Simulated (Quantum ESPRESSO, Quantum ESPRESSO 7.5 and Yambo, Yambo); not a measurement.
**CsI (Pm-3m): Bethe-Salpeter spectra with Yambo**

Wanted: excitons and ε₂ of CsI (Pm-3m), with cost.

Program: Quantum ESPRESSO 7.5 and Yambo 5.3.0. Level of theory: PBE and many-body steps on it, plane waves. Results are calculated unless marked as measured.

## 1. The starting structure

The structure is cubic, space group Pm-3m (No. 221). Conventional cell: a = 4.567 Å, b = 4.567 Å, c = 4.567 Å, α = 90.00°, β = 90.00°, γ = 90.00°. Nearest to Cs lie 8 I at 3.95 Å. Nearest to I lie 8 Cs at 3.95 Å. Farther neighbours and most contacts between anions are not listed.

The cell and positions come from the Crystallography Open Database and are kept as given unless a step says otherwise. Spin-orbit coupling is left out unless a step names it.

## 2. Empty states on the mesh, 4×4×4 mesh, 157 bands

This step: Quantum ESPRESSO 7.5; DFT, PBE, plane waves, norm-conserving pseudopotentials.

The sums over transitions need many empty states on a uniform mesh; this step solves for them.

Contents of pw.in:

```
&control
  calculation = 'nscf'
  prefix = 'x'
  outdir = 'o'
  pseudo_dir = 'pseudo'
/
&system
  ibrav = 0
  nat = 2
  ntyp = 2
  ecutwfc = 76.0
  nbnd = 157
  force_symmorphic = .true.
/
&electrons
  conv_thr = 1e-9
  electron_maxstep = 80
  diago_full_acc = .true.
  diago_thr_init = 5e-6
/
ATOMIC_SPECIES
  Cs 132.91 Cs.upf
  I 126.9 I.upf
CELL_PARAMETERS angstrom
  4.5667000000 0.0000000000 0.0000000000
  0.0000000000 4.5667000000 0.0000000000
  0.0000000000 0.0000000000 4.5667000000
ATOMIC_POSITIONS crystal
  Cs 0.0000000000 0.0000000000 0.0000000000
  I 0.5000000000 0.5000000000 0.5000000000
K_POINTS automatic
  4 4 4 0 0 0
```

Launch:

```sh
> OMP_NUM_THREADS=1 mpirun -n 4 pw.x -nk 4 -in pw.in > pw.out
```

The program printed:

```text
Program PWSCF v.7.5 starts

     This program is part of the open-source Quantum ESPRESSO suite
     for quantum simulation of materials; please cite
         "P. Giannozzi et al., J. Phys.:Condens. Matter 21 395502 (2009);
         "P. Giannozzi et al., J. Phys.:Condens. Matter 29 465901 (2017);
         "P. Giannozzi et al., J. Chem. Phys. 152 154105 (2020);
     in publications or presentations arising from this work. More details at

     Atomic positions and unit cell read from directory:
     o/x.save/

     Message from routine setup:
[...]
38.3749  38.5163  39.2153  39.4885  40.0051  40.0051  40.6672  40.6672
     [... 8 further rows ...]
    70.7930  70.7930  70.8370  71.1224  71.4341  71.8787  72.2008  72.2330
    72.3418  72.3418  72.6305  72.6305  72.9211

          k = 0.0000 0.2500 0.2500 (  7179 PWs)   bands (ev):

     [... further k-points ...]

     highest occupied, lowest unoccupied level (ev):     4.5003    8.3877

     XML data file, pseudopotentials, collected wavefunctions

=------------------------------------------------------------------------------=
   JOB DONE.
=------------------------------------------------------------------------------=
```

Run time: 39 s. Hardware: 4 MPI ranks of Arm Neoverse V1, shared host; peak memory 0.6 GiB; 2.6 min of CPU time.

Numbers from this step:

| Item | Value |
| --- | --- |
| gap | 3.887 eV |
| k of the valence top | 0, -0.5, -0.5 |
| k of the conduction bottom | 0, 0, 0 |
| least direct gap | 3.973 eV |
| k points computed | 10 |
| lowest point of the top converged band, above the valence top | 62.4554 eV |

On this mesh the gap is 3.887 eV.

The density comes from a self-consistent run that is not shown.

## 3. Conversion and set-up

This step: Yambo 5.3.0; conversion and set-up on PBE, plane waves, norm-conserving pseudopotentials.

The states are converted to the many-body program's format and the q mesh is built.

Launch:

```sh
> (cd o/x.save; p2y > p2y.log; mv SAVE ../..); yambo > setup.log
```

The program printed:

```text
 Yambo, version 5.3.0

 [02] CORE Variables Setup
 =========================

  [02.01] Unit cells
  ==================

  Cell kind             :  CUB
  Atoms in the cell     :  Cs  I
  number of Cs atoms    :  1
  number of I  atoms    :  1

  List of atomic masses
  Mass of Cs    :  132.9100
  Mass of I     :  126.9000

  List of atomic coordinates    : [cc]
  Cs1       :  0.000000  0.000000  0.000000  order 1
  I1       :  4.314906  4.314906  4.314906  order 2

  Alat factors          :  8.629812  8.629812  8.629812 [a.u.]
  Direct lattice volume :  642.6937 [a.u.]
[...]
IBZ Q-points                                      :  10
 BZ  Q-points                                      :   64

 K/Q-points units:
 rlu = crystal or reduced units; cc = cartesian coordinates; iku = interal k-units

 Q [ 1]         [rlu]:  0.000000  0.000000  0.000000
 Q [ 2]         [rlu]:  0.000000  0.000000  0.250000
 Q [ 3]         [rlu]:  0.000000  0.000000 -0.500000
[...]
Q [ 8]         [rlu]:  0.250000  0.250000 -0.500000
 Q [ 9]         [rlu]:  0.250000 -0.500000 -0.500000
 Q [10]         [rlu]: -0.500000 -0.500000 -0.500000

  [03.01] X indexes
  =================

   [03.01.01] Sigma indexes
   ========================

 [06] Game Over & Game summary
```

## 4. Screening and self-energy, 4×4×4 mesh, 157 bands, screening to 149.7 eV

Now the one-shot GW correction: screening in the RPA, then the self-energy of the levels asked for.

This step: G0W0 on PBE, plane waves, norm-conserving pseudopotentials.

Contents of gw1.in:

```
HF_and_locXC
gw0
dyson
ppa
em1d
rim_cut
RandQpts= 1000000
RandGvec= 1 RL
EXXRLvcs= 76 Ry
VXCRLvcs= 304 Ry
Chimod= "HARTREE"
% BndsRnXp
 1 | 157 |
%
NGsBlkXp= 11 Ry
% LongDrXp
 1 | 1 | 1 |
%
% GbndRnge
 1 | 157 |
%
DysSolver= "n"
ExtendOut
PPAPntXp= 27.21138 eV
% QPkrange
 1 | 10 | 15 | 24 |
%
```

Launch:

```sh
> OMP_NUM_THREADS=1 mpirun -n 4 yambo -F gw1.in -J gw1 -C gw1 > gw1.log
```

The program printed:

```text
 Yambo, version 5.3.0

 [02] CORE Variables Setup
 =========================

  [... cell, symmetries and grids as in the set-up ...]

  [02.05] Energies & Occupations
  ==============================

  [X] === General ===
  [X] Electronic Temperature                        :  0.000000  0.000000 [eV K]
  [X] Bosonic    Temperature                        :  0.000000  0.000000 [eV K]
  [X] Finite Temperature mode                       : no
  [X] El. density                                   :  0.35700E+24 [cm-3]
[...]
Sx RL components                                 :   7153

   QP @ state[ 1 ] K range                          :   1  10
   QP @ state[ 1 ] b range                          :  15  24
   GF energies kind                                 : Perdew, Burke & Ernzerhof(X)+Perdew, Burke & Ernzerhof(C)
   GF WF`s kind                                     : Perdew, Burke & Ernzerhof(X)+Perdew, Burke & Ernzerhof(C)
   Xs energies kind                                 : Perdew, Burke & Ernzerhof(X)+Perdew, Burke & Ernzerhof(C)
   Xs WF`s kind                                     : Perdew, Burke & Ernzerhof(X)+Perdew, Burke & Ernzerhof(C)

 [11] Game Over & Game summary
```

Numbers from this step:

| Property | Result |
| --- | --- |
| G0W0 gap on the mesh | 5.649 eV |
| starting gap on the mesh | 3.887 eV |
| k of the valence top | 0, -0.5, -0.5 |
| k of the conduction bottom | 0, 0, 0 |
| least direct G0W0 gap on the computed points | 5.750 eV |

The gap on the mesh goes from 3.89 eV to 5.65 eV, a correction of +1.76 eV.

The gap opens by 1.762 eV; the next steps shift the empty bands rigidly by 1.777 eV, the correction at the start's least direct gap.

## 5. Excitons

Light makes an electron and a hole together. The Bethe-Salpeter equation adds their screened attraction and their exchange, in a window of bands around the gap.

This step: Bethe-Salpeter equation on PBE with a scissors shift, plane waves, norm-conserving pseudopotentials.

Contents of bse3.in:

```
optics
bss
bse
em1s
dipoles
rim_cut
RandQpts= 1000000
RandGvec= 1 RL
Chimod= "HARTREE"
BSKmod= "SEX"
BSEmod= "resonant"
BSSmod= "d"
BSENGexx= 30 Ry
BSENGBlk= 6 Ry
% BSEQptR
 1 | 1 |
%
% BSEBands
 15 | 26 |
%
% BEnRange
 0 | 11 | eV
%
% BDmRange
 0.1 | 0.1 | eV
%
BEnSteps= 111
% BLongDir
 1 | 0 | 0 |
%
% BndsRnXs
 1 | 82 |
%
NGsBlkXs= 6 Ry
% LongDrXs
 1 | 1 | 1 |
%
% KfnQP_E
 1.777 | 1.0 | 1.0 |
%
WRbsWF
```

Launch:

```sh
> OMP_NUM_THREADS=1 mpirun -n 4 yambo -F bse3.in -J bse3 -C bse3 > bse3.log
```

The program printed:

```text
 Yambo, version 5.3.0

 [02] CORE Variables Setup
 =========================

  [... cell, symmetries and grids as in the set-up ...]

  [02.05] Energies & Occupations
  ==============================

  [X] === General ===
  [X] Electronic Temperature                        :  0.000000  0.000000 [eV K]
  [X] Bosonic    Temperature                        :  0.000000  0.000000 [eV K]
  [X] Finite Temperature mode                       : no
  [X] El. density                                   :  0.35700E+24 [cm-3]
  [X] Fermi Level                                   :  4.500338 [eV]

  [X] === Gaps and Widths ===
  [X] Conduction Band Min                           :  3.887360 [eV]
  [X] Valence Band Max                              :  0.000000 [eV]
  [X] Filled Bands                                  :  17
  [X] Empty Bands                                   :   18  157
  [X] Direct Gap                                    :  3.972814 [eV]
  [X] Direct Gap localized at k                     :  1
  [X] Indirect Gap                                  :  3.887360 [eV]
  [X] Indirect Gap between kpts                     :   6   1
  [X] Last valence band width                       :  1.295029 [eV]
  [X] 1st conduction band width                     :  3.311567 [eV]

 [03] Transferred momenta grid and indexing
 ==========================================

 [BZ sampling] Q-grid is User defined and/or read from the database

 IBZ Q-points                                      :  10
 BZ  Q-points                                      :   64

 K/Q-points units:
 rlu = crystal or reduced units; cc = cartesian coordinates; iku = interal k-units

 Q [ 1]         [rlu]:  0.000000  0.000000  0.000000
 Q [ 2]         [rlu]:  0.000000  0.000000  0.250000
 Q [ 3]         [rlu]:  0.000000  0.000000 -0.500000
 Q [ 4]         [rlu]:  0.000000  0.250000  0.250000
 Q [ 5]         [rlu]:  0.000000  0.250000 -0.500000
 Q [ 6]         [rlu]:  0.000000 -0.500000 -0.500000
 Q [ 7]         [rlu]:  0.250000  0.250000  0.250000
 Q [ 8]         [rlu]:  0.250000  0.250000 -0.500000
 Q [ 9]         [rlu]:  0.250000 -0.500000 -0.500000
 Q [10]         [rlu]: -0.500000 -0.500000 -0.500000

  [03.01] X + BSE indexes
  =======================

   [03.01.01] Sigma indexes
   ========================

 [04] Coloumb potential Random Integration (RIM)
 ===============================================

  [04.01] RIM initialization
  ==========================

  * Diagonal components only detected *

  8 x (sBL volume)        :  0.048244 [a.u.]
  sBZ random points       :  1000000
  Points outside the sBZ  :   7992674
  RL volume               :  0.385954 [a.u.]
  Integrated volume       :  0.386308 [a.u.]

  [04.02] RIM integrals
  =====================

  Gamma point sphere radius             :  0.066034 [a.u.]
  Points outside the sphere             :   799758
  [Int_sBZ(q=0) 1/q^2]*(Vol_sBZ)^(-1/3) =:  7.677921
                                 should be <:  7.795600

  Summary of Coulomb integrals for non-metallic bands |Q|[au] RIM/Bare

  Q [1] 0.100000E-4 0.984904 * Q [2] 0.182020 1.050352
  Q [4] 0.257415 1.048056 * Q [7] 0.315267 1.034451
  Q [3] 0.364040 1.019613 * Q [5] 0.407009 1.017752
  Q [8] 0.445856 1.015471 * Q [6] 0.514830 1.012155
  Q [9] 0.546059 1.010963 * Q [10] 0.630535 1.008585

 [WARNING] [Xs] User bands 1-82 break level degeneracy

 [WARNING] [BS] User bands 15-26 break level degeneracy

 [05] External/Internal QP corrections
 =====================================

 [QP_apply] Action to be applied: USER defined scissor

  [05.01]  QP corrections report
  ==============================

  [K+QP] === General ===
  [K+QP] Electronic Temperature                     :  0.000000  0.000000 [eV K]
  [K+QP] Bosonic    Temperature                     :  0.000000  0.000000 [eV K]
  [K+QP] Finite Temperature mode                    : no
  [K+QP] El. density                                :  0.35700E+24 [cm-3]
  [K+QP] Fermi Level                                :  0.000000 [eV]

  [K+QP] === Gaps and Widths ===
[...]
[K+QP] Empty Bands                                :   18  157
  [K+QP] Direct Gap                                 :  5.749814 [eV]
  [K+QP] Direct Gap localized at k                  :  1
  [K+QP] Indirect Gap                               :  5.664360 [eV]
  [K+QP] Indirect Gap between kpts                  :   6   1
  [K+QP] Last valence band width                    :  1.295029 [eV]
  [K+QP] 1st conduction band width                  :  3.311567 [eV]

  [coarse-grid] Minimum Bare Gap        [ev]:  3.887360
  [coarse-grid] Minimum Gap Correction  [ev]:  1.777000

  Eqp @ K [ 1]
  -173.5731 -120.4303 -120.4303 -120.4303  -42.8164  -42.8164  -42.8164  -42.8027
  -42.80275 -20.37925 -10.66662  -7.07644  -7.07644  -7.07644  -0.08545  -0.08545
   -0.08545   5.66436   5.98500   5.98500   9.57427   9.57427   9.57427  12.05017
   12.05017  13.21184  13.21184  13.21184  14.13069  14.13069  14.13069  15.60460
   15.60460  15.60460  15.62055  17.90356  17.90356  17.90356  18.94214  19.49029
  Eqp @ K [ 2]
  -173.5732 -120.4304 -120.4303 -120.4303  -42.8225  -42.8225  -42.8146  -42.8133
[...]
Eqp @ K [ 3]
[...]
Eqp @ K [ 4]
[...]
Eqp @ K [ 5]
[...]
Eqp @ K [ 6]
[...]
Eqp @ K [ 7]
[...]
Eqp @ K [ 8]
[...]
Eqp @ K [ 9]
[...]
-1.29503   8.97593   8.97593   8.97593   9.64966   9.64966   9.64966  11.60952
   11.60952  12.53119  14.18440  15.22302  15.22302  15.22302  15.68503  15.68503
   16.12514  16.12514  16.12514  16.30598  16.30598  16.30598  19.01546  19.01546

 [06] Dipoles
 ============

  [06.01] Setup: observables and procedures
  =========================================

  [WARNING] [x,Vnl] slows the Dipoles computation. To neglect it rename the ns.kb_pp file

  [WARNING] [r,Vnl^pseudo] included in position and velocity dipoles.

  [WARNING] In case H contains other non local terms, these are neglected

 [07] Static Dielectric Matrix
 =============================

 [WR./bse3//ndb.em1s]------------------------------------------------------------
  Brillouin Zone Q/K grids (IBZ/BZ)                :   10   64   10   64
  RL vectors                                       :   8829 [WF]
  Coulomb cutoff potential                         : none
  Electronic Temperature                           :  0.000000 [K]
  Bosonic    Temperature                           :  0.000000 [K]
  Static diel. fun.  energies                      : Perdew, Burke & Ernzerhof(X)+Perdew, Burke & Ernzerhof(C)
  wavefunctions                                    : Perdew, Burke & Ernzerhof(X)+Perdew, Burke & Ernzerhof(C)
  Global Gauge                                     : length
  X matrix size                                    :  179
  X band range                                     :    1   82
  X e/h energy range                               : -1.000000 -1.000000 [eV]
  X Time ordering                                  : T
  X Hxc Kernel                                     : HARTREE
  X Drude frequency                                :  0.000000  0.000000
  X poles                                          :  100.0000 [o/o]
  RL vectors in the sum                            :   8829
  [r,Vnl] included                                 : yes
  Field direction                                  :  0.577350E-5  0.577350E-5  0.577350E-5
  BZ energy Double Grid                            : no
  BZ energy DbGd points                            : 0
  BZ Q point size factor                           : -1.000000
  X Optical Averaged directions                    : none

 [08] Bethe Salpeter Equation driver
 ===================================

  [08.01] Bethe Salpeter Equation @q1
  ===================================

   [08.01.01] Transition pre-analysis @q1
   ======================================

   [08.01.02] Transition Groups build-up @q1
   =========================================

   [BSK] Transition groups (total):  20
   [BSK] Size (resonant):  1728
   [BSK]         (total):  1728
   [BSK] N. of matrices :  1

   [08.01.03] Loading Dipoles @q1
   ==============================

   [08.01.04] Independent Particles properties @q1
   ===============================================

   ==========================================================

   [BSE] Exchange components :  1839
   [BSE] Correlation components :   179   615

    [08.01.05.01] Screened interaction header I/O
    =============================================

    [08.01.05.02] Main kernel loop
    ==============================

    [08.01.05.03] Wave-Function Phases
    ==================================

    [BSE] WF phases found       :  38.81944 [o/o]

   [08.01.06] BSE solver(s) @q1
   ============================

   [08.01.07] Diago Solver @q1
   ===========================

 [11] Game Over & Game summary
```

Numbers from this step:

```
transitions in the window                                      : 1728
direct gap of the transition levels                            : 5.750 eV
lowest state                                                   : 5.061 eV
first strong exciton (over a fiftieth of the strongest listed) : 5.061 eV
binding of the lowest state below the direct gap               : 0.6886 eV
Coulomb term of one mesh cell                                  : 0.7212 eV
```

The binding is 0.95 times the screened Coulomb term of one mesh cell (0.72 eV), so it is not shown settled.

The lowest state lies at 5.061 eV, 0.689 eV under the direct gap.

Lines within 3 meV are set at the lowest of them, and the highest group, which the list may cut short, is left out. Exciton lines, with heights relative to the strongest:

```tsv
position (eV)	lines merged	strength, relative
5.061	3	83
5.339	3	44
5.350	2	0.0
5.354	1	0.0
5.364	3	0.0
5.786	3	100
5.817	3	0.0
5.828	3	0.0
```

Field along x; broadening 0.1 eV; transition window only. Limits: finite bands, cutoff and mesh; no spin-orbit coupling; exciton not shown settled in the k mesh. The ε₂ by photon energy; read off at these points:

```tsv
photon energy (eV)	BSE	no electron-hole interaction
0.00	0.0142	0.00999
0.30	0.0157	0.0108
0.60	0.0173	0.0117
0.90	0.0193	0.0127
1.20	0.0216	0.0139
1.50	0.0244	0.0152
1.80	0.0278	0.0168
2.10	0.0321	0.0186
2.40	0.0375	0.0207
2.70	0.0446	0.0233
3.00	0.0541	0.0265
3.30	0.0676	0.0303
3.60	0.0878	0.0352
3.90	0.121	0.0416
4.20	0.183	0.0502
4.50	0.332	0.0625
4.80	0.996	0.0816
5.10	5.65	0.117
5.40	3.38	0.218
5.60	2.76	0.557
5.80	9.48	1.28
5.90	8.38	0.766
6.20	5.22	0.723
6.50	2.95	2.14
6.80	2.32	3.27
7.10	5.30	5.31
7.40	4.47	7.23
7.50	4.97	5.99
7.70	3.71	3.36
8.00	3.92	3.95
8.30	2.92	4.06
8.60	1.68	6.20
8.90	2.68	4.98
9.20	1.60	3.74
9.50	1.83	3.33
9.80	1.23	2.52
10.10	1.12	2.58
10.40	1.08	1.84
10.70	1.44	1.50
11.00	1.30	0.953
```

The program warns that the window of bands cuts a degenerate level, which breaks the symmetry of states and spectrum.

[end of part 1 of 3]

[Paths, hosts, dates, memory and timing lines, banners, echoed tables and standing remarks are left out of the program output.]

[Logs are printed without paths, hosts, clocks, repeated set-up lines and the standing remarks that a program may print on its own settings, such as how far it seeks lower states.]

[Runs of the session that timed out or met a known fault of the program may be left out.]

[Hosts, paths, dates, database ids (printed as entryN), source tags and the programs' standing remarks are cut or masked in the printed files.]
